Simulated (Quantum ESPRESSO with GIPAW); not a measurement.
# BPO4: how strain moves the 31P line

GIPAW runs (PBEsol, plane-wave PAW from pslibrary 1.0.0 recipes, cutoffs 55 and 330 Ry, one 6×6×6 mesh for all shielding runs; Quantum ESPRESSO with GIPAW, a patched development version; no spin-orbit coupling, no macroscopic shape term) on BPO4, space group I-4 before straining. The cell below is strained in the basal plane, with the c axis held, and the atoms are relaxed in pw.x at each strain, zero included.

```
P O B
1.0
    -2.16600    2.16600    3.32000
     2.16600   -2.16600    3.32000
     2.16600    2.16600   -3.32000
P O B
1 4 1
Direct
  0.00000 0.00000 0.00000
  0.01806 0.61317 0.88547
  0.86742 0.98194 0.59511
  0.72770 0.13258 0.11453
  0.38683 0.27230 0.40489
  0.75000 0.25000 0.50000
```

The cell is an entry of the Crystallography Open Database; it need not be the form that is stable at ambient conditions.

The bonds are those of P (atom 1; PO4, Q4(4B)). One row is withheld.

| strain (%) | mean bond (Å) | σ_iso P (ppm) | σ_iso O (ppm) | σ_iso B (ppm) | span P (ppm) |
| --- | --- | --- | --- | --- | --- |
| -1.5 | 1.5395 | 300.30 | 159.09 | 89.46 | 14.8 |
| -1.125 | 1.5398 | 301.10 | 159.26 | 89.56 | 14.7 |
| -0.75 | 1.5401 | 301.92 | 159.42 | 89.65 | 14.6 |
| 0 | 1.5407 | 303.50 | 159.64 | 89.83 | 14.4 |
| +0.375 | 1.5409 | 304.54 | 159.85 | 89.96 | 14.2 |
| +0.75 | 1.5411 | ? | ? | ? | ? |
| +1.5 | 1.5416 | 307.36 | 160.20 | 90.28 | 13.8 |

**Task.** Fit σ_iso of P against strain, judge whether a straight line is enough, and predict the withheld row at +0.75 %.

1. With n = 6: Σx = -1.500, Σy = 1818.72, Σx² = 6.4688, Σxy = -440.385.

2. Slope b = (nΣxy − ΣxΣy)/(nΣx² − (Σx)²) = 2.35 ppm per %, intercept a = (Σy − bΣx)/n = 303.71 ppm.

3. Residuals (run less line), in the order of the table: +0.11, +0.03, -0.03, -0.21, -0.05, +0.13 ppm. They bend in one sense; the largest is 2.9 % of the range of σ, so a quadratic term is needed: σ = 303.59 + 2.349 x + 0.113 x², with residuals of 0.09 ppm or less.

4. At +0.75 % (inside the fitted range) the line gives 305.47 ppm and the parabola 305.41 ppm.

5. The run gives:

| strain (%) | mean bond (Å) | σ_iso P (ppm) | σ_iso O (ppm) | σ_iso B (ppm) | span P (ppm) |
| --- | --- | --- | --- | --- | --- |
| +0.75 | 1.5411 | 305.46 | 159.97 | 90.06 | 14.1 |

Prediction less run: the line misses by +0.01 ppm, the parabola by -0.05 ppm. By the parabola, a strain of +1 % changes σ of P by +2.46 ppm and one of −1 % by -2.24 ppm; the mean slope is +2.35 ppm per %. The shift moves the opposite way, scaled by the slope of a reference line. Over the table σ of O goes from 159.09 to 160.20 ppm. Over the table σ of B goes from 89.46 to 90.28 ppm. Zero strain is the database's lattice with relaxed atoms, not this functional's rest cell, and neither cutoff nor mesh was tested for the slopes. The omitted shape term, common to all sites, changes with strain too. This build of gipaw.x prints that it is not audited and that its numbers are no references by themselves. The relaxations ran on cheaper settings and stop at small residual forces, which adds noise that small residuals can't be told from. pw.x warned of eigenvalues not converged in some cycles of these runs, which then met the threshold.

Measured cost of this study's runs, whether or not they are used above (PBEsol, BPO4, 6 atoms, k-mesh 6×6×6, cutoff 55 Ry), all on 4 MPI ranks of Arm Neoverse V1, shared host:

| program | run | runs | wall time |
| --- | --- | --- | --- |
| Quantum ESPRESSO's pw.x | SCF | 7 | 61 s to 1.9 min each |
| Quantum ESPRESSO's gipaw.x | NMR shieldings | 7 | 6.5 to 6.8 min each |

Each time is that of one step. Some steps read the files of earlier runs, which need not all be listed here.

[Banner, clock, file and message-heading lines were taken out of the pw.x and gipaw.x logs.]

[Logs are printed without paths, hosts, clocks, repeated set-up lines and the standing remarks that a program may print on its own settings, such as how far it seeks lower states.]

[Hosts, paths, dates, database ids (printed as entryN), source tags and the programs' standing remarks are cut or masked in the printed files.]

[This study's Quantum ESPRESSO runs used a patched development version (8.0dev).]
